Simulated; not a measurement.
# LiF (Fm-3m): Ca_Li, q = 0, part 2 of 2

Aim: the structure, spin and electronic states of Ca_Li in LiF (Fm-3m) with charge 0. The model is a cell of 54 host atoms with 1 Li taken out and 1 Ca put in.

Plane-wave PAW DFT, PBEsol; relaxation and single points of a defect supercell.

So far: Starting point; Geometry, PBEsol.

**3. Single point**

Level of this step: plane-wave PAW DFT, PBEsol; single point of a neutral defect supercell on the structure relaxed with PBEsol; PAW set soft_1.

The relaxed structure is kept and the sampling changed to a 2×2×2 shifted mesh. This run also reports how far each state near the gap is spread, and the spin density at the nuclei.

The sampling is now a 2×2×2 shifted mesh.

q0_M1.point/input.yaml reads:

```yaml
crystal:
  checkpoint: "../q0_M1.relax.run"
  host: checkpoint
basis:
  ecutwfc: 420
  xc_grid: 2
hamiltonian:
  xc: pbesol
  pseudopotentials: { kind: paw, paw: { folder: soft_1 }, xc_functional: pbe }
kpoints:
  mp_grid: { grid: [2, 2, 2], shift: [0.5, 0.5, 0.5] }
magnetization:
  spin_polarized: true
  initial_magnetization: 1
  spin_locking: { lock_magnetization: hard }
scf:
  occupations: { method: fermi_dirac, width: 0.01 }
  max_iter: 80
output:
  forces: true
  eigenvalues: true
  charged_corrections:
    epsilon: 2.09
    static_epsilon: 9.46
    defect_position: [0.666667, 0.666667, 0.333333]
  eigenstates: { localisation: true }
  populations: true
  efg: {}
checkpoint:
  read: "../q0_M1.relax.run"
  write: "../q0_M1.point.run"
  compress: false
  write_wavefunctions: false
  write_every: 100000
```

Launch:

```bash
$ dft run input.yaml --threads 4 --pin off --max-ram 7536MiB --backend cpu --events-out ev --progress --plain --runs-dir out
```

Numbers of over 12 decimals in the logs are rounded to 6 here.

Output:

```text
[...]
crystal.checkpoint: the structure is that of <dir>, a `relax` run, at its step 15: its result, under pbesol at a charge of 0 e; 54 atoms read, 0 with a starting moment; crystal.structure_sha256 for this input is
[...]
Crystal: 54 atoms, lattice volume = 434.138 Å³
Basis set: ecut = 420 eV, 8441 PW (Γ), exchange–correlation on 120×120×120 points (8 copies of the dense FFT grid, shifted against one another)
Bands: 193, of which v1, the nominal top of the filled ones, is band 139 counted from 1 (138 counted from 0)
Symmetry: 1 space group operations
[...]
k-points: 4 of 8 (time reversal used)
[...]
Stability of the state it starts from, as read at its close in the collinear treatment: not read negative (Ritz values of 1 − χ₀K, real part plus size of imaginary part, from 1.1 to 1.4, by its mixing steps under no symmetry); [...]
Starting moments: Σ|m| = 1 μB on 54 of 54 sites; this step starts from the density that it was given
[...]
iter 1 solved again at ethr=3.75e-6 eV; its pass at ethr=3.10e-3 eV (dr2=1.04e-2 eV) is discarded
[...]
SCF iter   8: F=-28763.800725 eV  HF=-28763.800725 eV  |F-HF|=3.27e-11  |Δ(HF+E_count)|=   2.42e-8  Δρ=3.47e-7 (↑3.47e-7 ↓3.18e-7)  dr2=1.58e-9  dr2_m=1.37e-10  M=1.000 μB ∫|m|=1.015 μB  ethr=1.32e-11  ⟨swp⟩=3.4  Hψ=3365  notcnv=0
SCF 1 converged in 8 iterations: F = -28763.800725 eV  dr2 = 1.58e-9
[...]
SCF converged after 8 iterations
[...]
Magnetization: 1.0000 μB (139.0000 up, 138.0000 down)
Absolute magnetization: 1.0165 μB (∫|ρ↑−ρ↓|, with the PAW one-centre terms)
[...]
Per-site moments (μB) at R_I (Å): [(0.000259619, 0.761486), (0.000560449, 0.789819), (0.000375791, 0.818482), [... 51 left out ...]
Free energy (F): -28763.800725 eV
[...]
Internal energy: -28763.800725 eV  (E = F + TS)
E sigma→0 (E₀):  -28763.800725 eV
Fermi energy:    10.201172 (↑ 10.415932, ↓ 6.106512) eV
[...]
--- Forces (eV/Å), atoms counted from 1 ---
  atom   1  Li    -0.00068821     0.00086118    -0.01541295
  atom   2  F     -0.01372492     0.00514517    -0.00133583
  [... 18 atoms left out ...]
  atom  21  Li    -0.01713382     0.01486973    -0.00305789
  [... 6 atoms left out ...]
  atom  28  F      0.00428267     0.00113933    -0.03797868
  [... 3 atoms left out ...]
  atom  32  F      0.00509854    -0.03799518     0.00076641
  atom  33  Li     0.00085399     0.01054188     0.01123673
  atom  34  F      0.03718578    -0.00659591    -0.00603563
  atom  35  Li    -0.01661017    -0.00382584     0.01515920
  [... 8 atoms left out ...]
  atom  44  F     -0.03656452    -0.03003284    -0.03011372
  [... 1 atom left out ...]
  atom  46  F      0.04056428     0.05934957    -0.04490301
  [... 3 atoms left out ...]
  atom  50  F      0.04040514    -0.04449846     0.05984177
  atom  51  Ca    -0.03895038     0.02246800     0.02183893
  [... 3 atoms left out ...]
  max |Σ_I F_I| component: 1.36e-5 eV/Å
--- PAW observables at the nuclei: V_zz in 10²¹ V/m², potentials from the cell's mean, atoms counted from 1 ---
  [... 40 lines on atoms farther from the defect left out ...]
  atom  21  Li V_zz =    +0.065142   η = 0.2639   by run symmetry: allowed
            electrostatic potential = -166.947668 V   contact ρ = 93.013228 e/Å³   contact ρ_s (e/Å³): all electrons +0.021372, valence +0.021224
  [... 12 lines on atoms farther from the defect left out ...]
  atom  28  F  V_zz =    -0.853608   η = 0.1353   by run symmetry: allowed
[...]
atom  32  F  V_zz =    -0.853929   η = 0.1320   by run symmetry: allowed
[...]
atom  33  Li V_zz =    +0.064746   η = 0.2780   by run symmetry: allowed
[...]
atom  34  F  V_zz =    -0.842855   η = 0.1451   by run symmetry: allowed
[...]
atom  35  Li V_zz =    +0.065057   η = 0.2597   by run symmetry: allowed
[...]
atom  44  F  V_zz =    -2.160469   η = 0.3581   by run symmetry: allowed
[...]
atom  46  F  V_zz =    -2.117208   η = 0.3663   by run symmetry: allowed
[...]
atom  50  F  V_zz =    -2.119959   η = 0.3680   by run symmetry: allowed
[...]
atom  51  Ca V_zz =    -0.215365   η = 0.1495   by run symmetry: allowed
[...]
--- Band table (eV; the first three rows and the last of 8) ---
[...]
[... further k-points left out ...]
--- Löwdin populations: 54 sites ---
  site symbol       q [e]    m [muB]
     0     Li      2.2218     0.0024
     1      F      7.7233     0.0028
  [... 18 atoms left out ...]
    20     Li      2.2295     0.0074
  [... 6 atoms left out ...]
    27      F      7.7212     0.0053
  [... 3 atoms left out ...]
    31      F      7.7212     0.0053
    32     Li      2.2291     0.0070
    33      F      7.7212     0.0053
    34     Li      2.2295     0.0074
  [... 8 atoms left out ...]
    43      F      7.7254     0.0149
  [... 1 atom left out ...]
    45      F      7.7253     0.0148
  [... 3 atoms left out ...]
    49      F      7.7253     0.0148
    50     Ca      8.3546     0.1512
  [... 3 atoms left out ...]
  spilling = 0.007470 (of n_electrons = 277.000000)
```

Elapsed: 50 s, on 4 threads of Arm Neoverse V2, shared host; peak memory 2 GiB.

The column dr2 measures how far the density is from self-consistency, as an energy; F and HF (Harris–Foulkes) agree once it is small.

Under PBEsol at a 2×2×2 shifted mesh the largest force component on this structure is 0.06 eV/Å.

From eigenstates.tsv, first k-point; energies on the run's zero. The participation number counts the atoms that a state is spread over, of 54; bands count from 0.

```tsv
spin	band	energy (eV)	occupation	participation	largest share on	share
down	132	1.360	1.00	11.6	F42	0.21
down	133	1.381	1.00	16.7	F26	0.13
down	134	1.411	1.00	13.6	F44	0.14
down	135	1.476	1.00	7.3	F44	0.28
down	136	1.563	1.00	11.3	F46	0.15
down	137	1.647	1.00	6.2	F8	0.33
down	138	10.564	0.00	36.3	Ca51	0.07
down	139	11.399	0.00	5.2	Ca51	0.42
down	140	11.489	0.00	2.8	Ca51	0.58
down	141	11.496	0.00	7.7	Ca51	0.34
down	142	11.877	0.00	20.5	Ca51	0.19
up	133	1.368	1.00	17.3	F26	0.13
up	134	1.399	1.00	13.9	F44	0.13
up	135	1.430	1.00	7.9	F44	0.25
up	136	1.534	1.00	12.4	F46	0.13
up	137	1.595	1.00	7.1	F8	0.29
up	138	9.714	1.00	9.9	Ca51	0.22
up	139	10.993	0.00	27.6	Ca51	0.15
up	140	11.247	0.00	3.6	Ca51	0.52
up	141	11.279	0.00	3.0	Ca51	0.57
up	142	11.767	0.00	27.7	Ca51	0.14
up	143	11.924	0.00	23.9	Ca51	0.14
```

Under PBEsol at the first k-point of a 2×2×2 shifted mesh, the highest filled state is spin up, spread over 10 of 54 atoms, and the lowest empty one, 0.85 eV above it, is spin down, spread over 36 of 54 atoms.

Löwdin populations of the atoms near the centre, and their excess over far atoms of the same element, which can also hold differences between inequivalent host sites (the log counts sites from 0):

```tsv
atom	distance from the centre (Å)	electrons	excess
Ca51	0.13	8.355	-
F32	2.14	7.721	-0.001
F28	2.15	7.721	-0.001
F34	2.15	7.721	-0.001
F44	2.22	7.725	0.003
F50	2.22	7.725	0.003
F46	2.22	7.725	0.003
Li33	2.90	2.229	0.007
```

The largest moments in the atoms' spheres: Ca51 0.12, F8 0.03, Li13 0.02, Li9 0.02, Li15 0.02, F44 0.02 μB.

Contact couplings A = (2/3) μ0 ge μB gN μN ρs / (2S h), for each element's most abundant magnetic isotope:

```tsv
atom	isotope	distance from the centre (Å)	contact spin density (e/Å³)	A (MHz)
F8	19F	3.69	1.65	1026.6
F44	19F	2.22	0.900	561.2
F50	19F	2.22	0.890	554.6
F46	19F	2.22	0.889	554.3
F32	19F	2.14	0.308	192.1
F28	19F	2.15	0.308	192.0
F34	19F	2.15	0.307	191.2
Ca51	43Ca	0.13	3.08	-137.6
F16	19F	3.46	0.128	80.0
Li13	7Li	2.97	0.284	73.0
```

From the caveats of place-levels on the PBEsol run of this state at a 2×2×2 shifted mesh, each cut to its opening words:

- charge 0 (1 μB): its alignment with the host at atomic sites is doubtful: the cell is too small to show whether the defect's potential has decayed: take a larger one

**4. Outcome**

```
charge                                                                 : 0
total moment                                                           : 1.00 μB, locked in the input
energy gained in the first finished relaxation of this state as set up : 2.03 eV, from the randomly displaced start
largest displacement from the ideal sites                              : 0.35 Å
neighbours of Ca51                                                     : F 2.16, F 2.16, F 2.16, F 2.22, F 2.22, F 2.22 Å
move of Ca51 off its site                                              : 0.13 Å
highest filled state at the first k-point                              : spin up, spread over 10 of 54 atoms
lowest empty state at the first k-point                                : 0.85 eV above it, spin down, spread over 36 of 54 atoms
largest contact hyperfine coupling                                     : 1027 MHz (19F, F8)
```

At charge 0 the cell relaxes by 2.03 eV from its start (a figure that depends in part on that start) in its first finished relaxation; after the last one (PBEsol) atoms stand up to 0.35 Å from the ideal sites; at the first k-point the highest filled state is spread over 10 of 54 atoms and the lowest empty one lies 0.85 eV above it. place-levels (PBEsol) holds charge 0 at 1 μB, and puts (+1/0) at 8.59 eV and (0/−1) at 9.28 eV above the valence top, with a gap of 9.06 eV. The energy fell by 2.034 eV from the randomly displaced start; against the sites as typed, F44 ends farthest off, by 0.35 Å, once the mean shift is taken out. Keep in mind: the images are only 8.5 Å apart; PBEsol makes the gap too small and tends to spread out bound carriers.

[Logs are printed without paths, hosts, clocks, repeated set-up lines and the standing remarks that a program may print on its own settings, such as how far it seeks lower states.]

[Hosts, paths, dates, database ids (printed as entryN), source tags and the programs' standing remarks are cut or masked in the printed files.]

[A defect's name tells the site on which it was built; relaxed atoms can leave that site.]

[For some hosts the program warned that the k-mesh of the response run may be too coarse for force constants and the static dielectric constant; such warnings are not shown here.]
